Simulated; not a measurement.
Records of electronic-structure calculations.

## A ladder of settings on Cu3Au-type CuAu3, size series (48 atoms)

The cell holds 48 atoms: 12 Cu and 36 Au. Its edges and angles: a = 7.960 Å, b = 7.960 Å, c = 11.940 Å, α = 90.0°, β = 90.0°, γ = 90.0°. It derives from CuAu3 (Cu3Au-type), repeated 2×2×3. Cu3Au-type CuAu3 (cell 3.98, 3.98, 3.98, 90, 90, 90), 2 x 2 x 3 conventional cells; every coordinate displaced by a Gaussian of 0.08 A.

- method: Kohn-Sham DFT, PBE, PAW (set soft_2, large core), plane waves (and 1 further level or step)
- program: unnamed code
- settings of one run: cutoff 420 eV, 3×3×2 k-mesh, Fermi-Dirac occupations, smearing width 0.1 eV
- cost: 4 runs, 18 min in all on 4 threads of Arm Neoverse V2, shared host (the runs of this entry)
- notes: The program’s warnings: datasets by core. 58 levels are partly filled, by over 2 % (on the run’s k-points), as in a metal. Spin–orbit coupling is left out, which matters for the levels of the heavy elements.
- free energy per atom: -9606.5282 eV/atom
- density: 17.24 g/cm³
- pressure: 11.77 GPa
- r.m.s. force component: 0.845 eV/Å
- wall time of the 4 DFT runs: 18 min

No finished run tests a higher cutoff or a denser k-mesh on its own, so convergence there is open, and in a cell without a clear gap sampling can be the largest error. Of the numerical variants, support functions medium (0.30 %) stays within 1 % of the reference; cutoff 300 eV (3.4 %) and Γ point alone (11 %) lie over 1 %. At 48 atoms the run with support functions medium takes roughly 1.9 times the time of plane waves (whose run also made extra analyses, so the like-for-like ratio is larger), in 20 SCF cycles against 14.

[Hosts, paths, dates, database ids (printed as entryN), source tags and the programs' standing remarks are cut or masked in the printed files.]
